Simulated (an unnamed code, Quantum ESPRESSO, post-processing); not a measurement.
# honeycomb InAs, 1 layer: response to a perpendicular field, part 6 of 6

Aim: how honeycomb InAs, 1 layer screens a field along its normal, and what the field does to its bands.

Quantum ESPRESSO 7.5; plane-wave DFT, vdW-DF-cx, GBRV ultrasoft pseudopotentials made under PBE; geometry and cross-check by the unnamed code with PAW datasets.

So far. Step 13 (Bands along a path: field -0.2 V/Å): Along this path the valence top lies at Γ and the conduction bottom at Γ. The valence levels at Γ and K lie only 0.00 eV apart, so strain, functional or spin-orbit coupling can change their order. Step 14 (Valence density): The density integrates to 18.000 electrons, as the 18 of the input ask.

## Step 19: The same in the unnamed code: field 0.1 V/Å

A second code with its own PAW datasets, on the same atoms.

Level of this step: plane-wave DFT, PBE, unnamed-code PAW (unnamed code).

File input.yaml:

```yaml
crystal:
  lattice:
    - [4.36, 0.0, 0.0]
    - [-2.18, 3.7758707605, 0.0]
    - [0.0, 0.0, 17.66]
  atoms:
    - { symbol: As, position: [0.6666666667, 0.3333333333, 0.4813137033] }
    - { symbol: In, position: [0.3333333333, 0.6666666667, 0.5186862967] }
kpoints:
  mp_grid: { grid: [6, 6, 1] }
hamiltonian:
  xc: pbe
scf:
  occupations: { method: fermi_dirac, width: 0.054 }
  convergence: { dr2_threshold: 1.0e-09 }
efield:
  axis: 3
  dipole_correction: true
  ramp_position: 0.97
  ramp_width: 0.04
  amplitude: 0.1
output:
  write_potential: true
  write_density: true
  volumetric_format: npy
```

Command:

```
> dft run input.yaml --threads 4 --pin off --max-ram 8192MiB --backend cpu --events-out ev --progress --plain --runs-dir out
```

Numbers of over 12 decimals in the logs are rounded to 6 here.

The program printed:

```text
[...]
Crystal: 2 atoms, lattice volume = 290.733 Å³
Basis set: ecut = 420 eV, 5717 PW (Γ)
Bands: 18, of which v1, the nominal top of the filled ones, is band 14 counted from 1 (13 counted from 0)
Symmetry: 6 space group operations
[...]
k-points: 7 of 36 (time reversal used)
[...]
SCF iter   1: F=—  HF=-10454.109334 eV  |F-HF|=—  |Δ(HF+E_count)|=         —  Δρ=1.51e-2  dr2=1.74e0  ethr=3.10e-3  p=0.030 e·Å  D=1.84e-2 V/Å  ΔV_dip=-0.32 eV  dr2_dipole=8.63e-2  V_vac-E_F(+/−)=6.53/5.24 eV  ⟨swp⟩=6.6  Hψ=723  notcnv=0
[...]
SCF iter  10: F=-10453.663841 eV  HF=-10453.663841 eV  |F-HF|=6.00e-11  |Δ(HF+E_count)|=  1.60e-10  Δρ=2.10e-7  dr2=1.44e-10  ethr=3.57e-12  p=0.115 e·Å  D=7.16e-2 V/Å  ΔV_dip=-1.26 eV  dr2_dipole=2.34e-12  V_vac-E_F(+/−)=4.73/4.37 eV  ⟨swp⟩=4.7  Hψ=436  notcnv=0
SCF 1 converged in 10 iterations: F = -10453.663841 eV  dr2 = 1.44e-10
[...]
WARN: The output density's exchange-correlation potential varies sharply where the density is thin. Do not read a vacuum level from v_tot or v_xc, or from such a field of the output density. On a cell that repeats whose density bears no net charge and no dipole along the vacuum's axis use v_es (v_loc + v_h of the components); under efield.dipole_correction with no amplitude use v_es + v_field, which holds any externa [...]
SCF converged after 10 iterations
Free energy (F): -10453.663841 eV
[...]
Internal energy: -10453.663774 eV  (E = F + TS)
E sigma→0 (E₀):  -10453.663807 eV
Entropy (-TS):   -0.000066 eV (-0.033 meV/atom)
Fermi energy:    -2.235495 eV
Dipole field:    D = 0.071565 V/Å  (p = 0.114984 e·Å, saw-weighted, corrected)
Work function:   not extracted (applied field tilts the vacuum); planar V_es + V_field profile in the machine report
[...]
--- Band table (eV; the first three rows and the last of 7) ---
  k-point 0: bands = [... 10 lower, -12.9946, -4.8862, -2.6669, -2.6669, -1.8777, 0.6432, 2.2241, 2.3140]
  k-point 1: bands = [... 10 lower, -12.7916, -5.3397, -3.7651, -3.0462, -0.6104, 0.8075, 2.0069, 2.5196]
  k-point 2: bands = [... 10 lower, -12.2891, -6.8501, -3.6332, -3.4929, -0.5636, 0.4023, 2.5618, 3.3718]
  k-point 6: bands = [... 10 lower, -11.7787, -7.6280, -5.1793, -2.6705, -0.8384, 2.4795, 2.9861, 3.5759]
```

Wall time 1.4 s (4 threads of Arm Neoverse V2, shared host); peak memory 0.47 GiB; 4.8 s of CPU time.

Numbers from this step:

| Item | Value |
| --- | --- |
| free energy | -10453.6638 eV |
| Fermi energy | -2.235 eV |
| gap by band count | 0.7893 eV |
| dipole along the normal | 0.1150 e·Å |

At 0.1 V/Å the unnamed code's dipole is 0.1150 e Å against 0.1128 from pw.x, under another functional.

## Step 20: The same in the unnamed code: field -0.1 V/Å

input.yaml, as its differences from the input of step 19:

```diff
@@ -20,3 +20,3 @@
   ramp_width: 0.04
-  amplitude: 0.1
+  amplitude: -0.1
 output:
```

The program printed:

```text
[...]
Crystal: 2 atoms, lattice volume = 290.733 Å³
Basis set: ecut = 420 eV, 5717 PW (Γ)
Bands: 18, of which v1, the nominal top of the filled ones, is band 14 counted from 1 (13 counted from 0)
Symmetry: 6 space group operations
[...]
k-points: 7 of 36 (time reversal used)
[...]
--- Band table (eV; the first three rows and the last of 7) ---
  k-point 0: bands = [... 10 lower, -13.0343, -4.9415, -2.7052, -2.7052, -1.8968, 0.4398, 1.8616, 2.2739]
  k-point 1: bands = [... 10 lower, -12.8316, -5.3888, -3.8017, -3.0845, -0.6469, 0.6478, 1.8691, 2.2249]
  k-point 2: bands = [... 10 lower, -12.3295, -6.8908, -3.6718, -3.5351, -0.6097, 0.3315, 2.3186, 3.1798]
  k-point 6: bands = [... 10 lower, -11.8197, -7.6672, -5.2177, -2.7049, -0.9061, 2.3915, 2.9620, 3.4487]
[key lines of the parts left out:]
SCF converged after 10 iterations
Free energy (F): -10453.647003 eV
Fermi energy:    -2.263224 eV
Dipole field:    D = 0.033211 V/Å  (p = 0.053360 e·Å, saw-weighted, corrected)
```

Elapsed: 1.4 s, on 4 threads; peak memory 0.47 GiB.

This step gave:

* free energy: -10453.6470 eV
* Fermi energy: -2.263 eV
* gap by band count: 0.8081 eV
* dipole along the normal: 0.05336 e·Å

## Step 21: Dipole against field, the unnamed code

Dipole along the normal, dipole moment against applied field:

```
applied field (V/Å)  dipole along the normal, dipole moment (e·Å)
            -0.1000                                        0.0534
             0.0000                                        0.0842
             0.1000                                         0.115
```

## Step 22: Ground state, with smearing = gaussian, degauss = 0.005, mixing_beta = 0.1 and electron_maxstep = 60

A sensitivity test on the input.

Level of this step: plane-wave DFT, vdW-DF-cx, GBRV ultrasoft pseudopotentials made under PBE (Quantum ESPRESSO 7.5). input_dft overrides the functional of the files.

File f1.w0.in:

```
&control
  prefix = 'f1.w0'
  outdir = './out'
  pseudo_dir = './pseudo'
  calculation = 'scf'
  tprnfor = .true.
  tefield = .true.
  dipfield = .true.
/
&system
  ibrav = 0
  nat = 2
  ntyp = 2
  ecutwfc = 40
  ecutrho = 200
  input_dft = 'vdw-df-cx'
  occupations = 'smearing'
  smearing = 'gaussian'
  degauss = 0.005
  edir = 3
  emaxpos = 0.97
  eopreg = 0.04
  eamp = 0.00194469
/
&electrons
  conv_thr = 1e-09
  mixing_beta = 0.1
  electron_maxstep = 60
  mixing_mode = 'plain'
/
ATOMIC_SPECIES
  As  74.9216  as_pbe_v1.uspp.F.UPF
  In  114.8180  in_pbe_v1.4.uspp.F.UPF
CELL_PARAMETERS angstrom
  4.35999999999991 0.00000000000000 0.00000000000000
  -2.17999999999996 3.77587076050008 0.00000000000000
  0.00000000000000 0.00000000000000 17.66000000000000
ATOMIC_POSITIONS crystal
  As  0.666666666667 0.333333333333 0.481313703300
  In  0.333333333333 0.666666666667 0.518686296700
K_POINTS automatic
  6 6 1 0 0 0
```

Command:

```
> OMP_NUM_THREADS=1 mpirun -n 4 pw.x -nk 2 -in f1.w0.in > f1.w0.out
```

The program printed:

```text
[banner, memory and clock lines left out]
Program PWSCF v.7.5 starts
[citation notice left out]

[...]
bravais-lattice index     =            0
     lattice parameter (alat)  =       8.2392  a.u.
     unit-cell volume          =    1961.9634 (a.u.)^3
     number of atoms/cell      =            2
     number of atomic types    =            2
     number of electrons       =        18.00
     number of Kohn-Sham states=           13
     kinetic-energy cutoff     =      40.0000  Ry
     charge density cutoff     =     200.0000  Ry
     scf convergence threshold =      1.0E-09
     mixing beta               =       0.1000
     number of iterations used =            8  plain     mixing
     Exchange-correlation= VDW-DF-CX
                           (   1   4  27   0   1   0   0)

[...]
PseudoPot. # 1 for As read from file:
     ./pseudo/as_pbe_v1.uspp.F.UPF
     Pseudo is Ultrasoft + core correction, Zval =  5.0
     Generated by new atomic code, or converted to UPF format
     Using radial grid of  875 points,  6 beta functions with:
                l(1) =   0
                l(2) =   0
                l(3) =   1
                l(4) =   1
                l(5) =   2
                l(6) =   2
     Q(r) pseudized with  8 coefficients,  rinner =    1.300   1.300   1.300
                                                       1.300   1.300

     PseudoPot. # 2 for In read from file:
     ./pseudo/in_pbe_v1.4.uspp.F.UPF
     Pseudo is Ultrasoft + core correction, Zval = 13.0
     Generated by new atomic code, or converted to UPF format
     Using radial grid of  889 points,  6 beta functions with:
                l(1) =   0
                l(2) =   0
                l(3) =   1
                l(4) =   1
                l(5) =   2
                l(6) =   2
     Q(r) pseudized with  6 coefficients,  rinner =    1.400   1.400   1.400
                                                       1.400   1.400

     atomic species   valence    mass     pseudopotential
     As                5.00    74.92160     As( 1.00)
     In               13.00   114.81800     In( 1.00)

     No symmetry found

[...]
number of k points=    20  Gaussian smearing, width (Ry)=  0.0050
[...]
Dense  grid:    93829 G-vectors     FFT dimensions: (  40,  40, 160)

     Smooth grid:    67179 G-vectors     FFT dimensions: (  36,  36, 135)

     Initial potential from superposition of free atoms

     starting charge      16.4998, renormalised to      18.0000

     negative rho (up, down):  3.878E-04 0.000E+00

     %%%%%%%%%%%%%%%%%%%%%%%%%%%%%%%%%%%%%%%%%%%%%%%%%%%%%%%%%%%%%%%%%%%%%%%%
     %                                                                      %
     % You are using vdW-DF, which was implemented by the Thonhauser group. %
     % possible and the two reviews that describe the various versions:     %
     %                                                                      %
     %                                                                      %
     % If you are calculating stress with vdW-DF, please also cite:         %
     %                                                                      %
     %                                                                      %
     %%%%%%%%%%%%%%%%%%%%%%%%%%%%%%%%%%%%%%%%%%%%%%%%%%%%%%%%%%%%%%%%%%%%%%%%

     %%%%%%%%%%%%%%%%%%%%%%%%%%%%%%%%%%%%%%%%%%%%%%%%%%%%%%%%%%%%%%%%%%%%%%%%
     %                                                                      %
     %  vdW-DF NEWS:                                                        %
     %                                                                      %
     %  * vdW-DF3 is now available. DOI: 10.1021/acs.jctc.0c00471           %
     %    use with input_dft = 'vdW-DF3-opt1' or 'vdW-DF3-opt2'             %
     %                                                                      %
     %  * Unscreened and range-separated hybrid vdW-DF-cx functionals       %
     %    DOI: 10.1063/1.4986522 and 10.1088/1361-648X/ac2ad2               %
     %    use with input_dft = 'vdW-DF-cx0'    and 'vdW-DF-ahcx'            %
     %  * Unscreened and range-separated hybrid vdW-DF2-b86r functionals    %
     %    DOI: 10.1063/1.4986522 and DOI: 10.1103/PhysRevX.12.041003        %
     %    use with input_dft = 'vdW-DF2-br0' and 'vdW-DF2-ahbr'             %
     %                                                                      %
     %%%%%%%%%%%%%%%%%%%%%%%%%%%%%%%%%%%%%%%%%%%%%%%%%%%%%%%%%%%%%%%%%%%%%%%%

     Adding external electric field

     Computed dipole along edir(3) :
        Dipole                0.5667 Ry au,          1.4404 Debye
        Dipole field          0.0036 Ry au,

        E field amplitude [Ha a.u.]:  1.9447E-03
        Potential amp.       -0.1080 Ry
        Total length         32.0377 bohr

     Starting wfcs are   13 randomized atomic wfcs

     Self-consistent Calculation

     iteration #  1     ecut=    40.00 Ry     beta= 0.10
     Davidson diagonalization with overlap
     ethr =  1.00E-02,  avg # of iterations =  7.5

     negative rho (up, down):  3.106E-04 0.000E+00

     Adding external electric field

     Computed dipole along edir(3) :
        Dipole                0.5184 Ry au,          1.3177 Debye
        Dipole field          0.0033 Ry au,

        E field amplitude [Ha a.u.]:  1.9447E-03
        Potential amp.       -0.0882 Ry
        Total length         32.0377 bohr

     total energy              =    -173.72070803 Ry
     estimated scf accuracy    <       2.58654118 Ry

     iteration #  2     ecut=    40.00 Ry     beta= 0.10
[...]
negative rho (up, down):  3.928E-04 0.000E+00

[...]
Dipole                0.3395 Ry au,          0.8630 Debye
[...]
E field amplitude [Ha a.u.]:  1.9447E-03
[...]
total energy              =    -173.01611344 Ry
     estimated scf accuracy    <       1.36342670 Ry

     iteration #  3     ecut=    40.00 Ry     beta= 0.10
[...]
negative rho (up, down):  3.532E-04 0.000E+00

[...]
Dipole                0.2912 Ry au,          0.7401 Debye
[...]
E field amplitude [Ha a.u.]:  1.9447E-03
[...]
total energy              =    -173.28555538 Ry
     estimated scf accuracy    <       0.03806188 Ry

     iteration #  4     ecut=    40.00 Ry     beta= 0.10
[...]
negative rho (up, down):  4.936E-04 0.000E+00

[...]
Dipole                0.1875 Ry au,          0.4765 Debye
[...]
E field amplitude [Ha a.u.]:  1.9447E-03
[...]
total energy              =    -173.28360591 Ry
     estimated scf accuracy    <       0.02487367 Ry

     iteration #  5     ecut=    40.00 Ry     beta= 0.10
[...]
negative rho (up, down):  4.790E-04 0.000E+00

[...]
Dipole                0.2246 Ry au,          0.5708 Debye
[...]
E field amplitude [Ha a.u.]:  1.9447E-03
[...]
total energy              =    -173.28251921 Ry
     estimated scf accuracy    <       0.01030703 Ry

     iteration #  6     ecut=    40.00 Ry     beta= 0.10
[...]
negative rho (up, down):  8.780E-04 0.000E+00

[...]
Dipole                0.2100 Ry au,          0.5338 Debye
[...]
E field amplitude [Ha a.u.]:  1.9447E-03
[...]
total energy              =    -173.28210501 Ry
     estimated scf accuracy    <       0.00797135 Ry

[...]
iteration # 14     ecut=    40.00 Ry     beta= 0.10
[...]
negative rho (up, down):  4.462E-04 0.000E+00

[...]
Dipole                0.2133 Ry au,          0.5421 Debye
[...]
E field amplitude [Ha a.u.]:  1.9447E-03
[...]
total energy              =    -173.28293824 Ry
     estimated scf accuracy    <       0.00000007 Ry

     iteration # 15     ecut=    40.00 Ry     beta= 0.10
[...]
negative rho (up, down):  4.117E-04 0.000E+00

[...]
Dipole                0.2132 Ry au,          0.5420 Debye
[...]
E field amplitude [Ha a.u.]:  1.9447E-03
[...]
total energy              =    -173.28294368 Ry
     estimated scf accuracy    <          9.5E-09 Ry

     iteration # 16     ecut=    40.00 Ry     beta= 0.10
[...]
negative rho (up, down):  3.830E-04 0.000E+00

[...]
Dipole                0.2133 Ry au,          0.5421 Debye
[...]
E field amplitude [Ha a.u.]:  1.9447E-03
[...]
total energy              =    -173.28294822 Ry
     estimated scf accuracy    <          4.6E-09 Ry

     iteration # 17     ecut=    40.00 Ry     beta= 0.10
[...]
negative rho (up, down):  2.391E-04 0.000E+00

[...]
Dipole                0.2133 Ry au,          0.5421 Debye
[...]
E field amplitude [Ha a.u.]:  1.9447E-03
[...]
End of self-consistent calculation

          k = 0.0000 0.0000 0.0000 (  8377 PWs)   bands (ev):

   -17.0057 -16.8993 -16.8993 -16.8191 -16.8191 -13.3585  -5.2349  -2.9779
    -2.9779  -2.2568   0.1678   1.4870   1.7803

          k = 0.0000 0.1925 0.0000 (  8403 PWs)   bands (ev):

   -17.0029 -16.9071 -16.8939 -16.8228 -16.8116 -13.1552  -5.7004  -4.0828
    -3.3609  -0.9777   0.3798   1.5371   1.8599

[...]
the Fermi energy is    -2.5632 ev

!    total energy              =    -173.28295922 Ry
     estimated scf accuracy    <          6.1E-10 Ry
     smearing contrib. (-TS)   =      -0.00000000 Ry
     internal energy E=F+TS    =    -173.28295922 Ry

     The total energy is F=E-TS. E is the sum of the following terms:
     one-electron contribution =    -352.29683881 Ry
     hartree contribution      =     182.12308751 Ry
     xc contribution           =     -68.77641713 Ry
     ewald contribution        =      65.66774737 Ry
     electric field correction =      -0.00053816 Ry

     convergence has been achieved in  17 iterations

     negative rho (up, down):  2.391E-04 0.000E+00

     Forces acting on atoms (cartesian axes, Ry/au):

     atom    1 type  1   force =    -0.00000302   -0.00000349    0.00033461
     atom    2 type  2   force =     0.00000302    0.00000349   -0.00033461

     Total force =     0.000473     Total SCF correction =     0.000073
     SCF correction compared to forces is large: reduce conv_thr to get better values

[...]
```

Beside the run it was changed from:

```csv
quantity,this run,unchanged run,difference
dipole along the normal (e·Å),0.1129,0.1128,4.2e-5
free energy (eV),-2357.635,-2357.635,1.7e-5
SCF iterations,17,8,
```

The free energy moves by +0.0085 meV an atom.

This run starts from superposed atoms, the unchanged one from a saved density, so their iteration counts don't compare.

The physical values in this table stay within 0.05 %.

## Step 23: Self-consistent run, with smear = 40

One more run, with a changed input.

File f1.bad.in:

```
&control
  prefix = 'f1.bad'
  outdir = './out'
  pseudo_dir = './pseudo'
  calculation = 'scf'
  tprnfor = .true.
  tefield = .true.
  dipfield = .true.
/
&system
  ibrav = 0
  nat = 2
  ntyp = 2
  ecutwfc = 40
  ecutrho = 200
  input_dft = 'vdw-df-cx'
  occupations = 'smearing'
  smearing = 'fd'
  degauss = 0.004
  edir = 3
  emaxpos = 0.97
  eopreg = 0.04
  eamp = 0.00194469
  smear = 40
/
&electrons
  conv_thr = 1e-09
  mixing_beta = 0.4
  electron_maxstep = 100
  mixing_mode = 'plain'
/
ATOMIC_SPECIES
  As  74.9216  as_pbe_v1.uspp.F.UPF
  In  114.8180  in_pbe_v1.4.uspp.F.UPF
CELL_PARAMETERS angstrom
  4.35999999999991 0.00000000000000 0.00000000000000
  -2.17999999999996 3.77587076050008 0.00000000000000
  0.00000000000000 0.00000000000000 17.66000000000000
ATOMIC_POSITIONS crystal
  As  0.666666666667 0.333333333333 0.481313703300
  In  0.333333333333 0.666666666667 0.518686296700
K_POINTS automatic
  6 6 1 0 0 0
```

Command:

```
> OMP_NUM_THREADS=1 mpirun -n 4 pw.x -nk 2 -in f1.bad.in > f1.bad.out
```

The program printed:

```text
[banner, memory and clock lines left out]
Program PWSCF v.7.5 starts

          URL

 %%%%%%%%%%%%%%%%%%%%%%%%%%%%%%%%%%%%%%%%%%%%%%%%%%%%%%%%%%%%%%%%%%%%%%%%%%%%%%
     Error in routine  read_namelists (1):
      bad line in namelist &system: "  smear = 40" (error could be in the previous line)
 %%%%%%%%%%%%%%%%%%%%%%%%%%%%%%%%%%%%%%%%%%%%%%%%%%%%%%%%%%%%%%%%%%%%%%%%%%%%%%

     stopping ...
[the rest left out]
```

The input was rejected at the start.

The program's message: “Error in routine  read_namelists (1): bad line in namelist &system: "  smear = 40" (error could be in the previous line)”

A key was misspelt on purpose.

The message: “read_namelists (1): bad line in namelist &system: " smear = 40" (error could be in the previous line)”. The namelist reader stops at a key that the namelist doesn't hold; the line has to be put right or, where the proper key already stands in the input, deleted.

## Step 24: A check by hand

α = Δp/E = (0.11282 − (0.08199)) e Å / 0.1 V/Å = 0.3083 e Å²/V; times e/(4πε₀) = 14.40 V Å this is 4.440 Å³. With A = 16.463 Å², 4πα/A = 3.389 Å.

## Step 25: Summary of results

```json
{
 "polarisability along the normal, a cell": "4.44 Å³",
 "sheet polarisability 4πα/A": "3.39 Å",
 "dipole without a field": "0.082 e·Å",
 "Kohn-Sham ionisation potential, upper face": "4.67 eV",
 "gap along the path at 0 V/Å": "0.73 eV",
 "gap along the path at 0.2 V/Å": "0.71 eV",
 "gap along the path at -0.2 V/Å": "0.75 eV"
}
```

**Reading.** The sheet answers a field with a polarisability of 4.44 Å³ a cell, or 4πα/A = 3.39 Å (vdW-DF-cx, GBRV ultrasoft (made under PBE)). In pw.x the dipole follows the field linearly over the range tried. A perfect conductor 3.39 Å thick would screen alike; the outer atoms lie 0.66 Å apart. At 0.1 V/Å the sheet takes 0.339 eV off the potential drop. At 0.2 V/Å the gap along the path goes from 0.73 to 0.71 eV. Quantum ESPRESSO and the unnamed code give 4.441 and 4.437 Å³ for the polarisability (pw.x from 0 and 0.1 V/Å, the unnamed code from ±0.1 V/Å, under PBE), which agree. The ions stay at their zero-field places, so this is the electrons' response alone. Semilocal gaps are too small, and in strong fields empty levels can belong to the vacuum. Spin-orbit coupling is left out; depending on the atoms that carry the levels of interest, it can split and shift them by tens to hundreds of meV.

[Logs are printed without paths, hosts, clocks, repeated set-up lines and the standing remarks that a program may print on its own settings, such as how far it seeks lower states.]

[Hosts, paths, dates, database ids (printed as entryN), source tags and the programs' standing remarks are cut or masked in the printed files.]

[Maps of the electrostatic potential energy from the unnamed code leave out the sawtooth potential of an applied field or a dipole correction, so their vacuum need not be flat; planar profiles and work functions include it.]
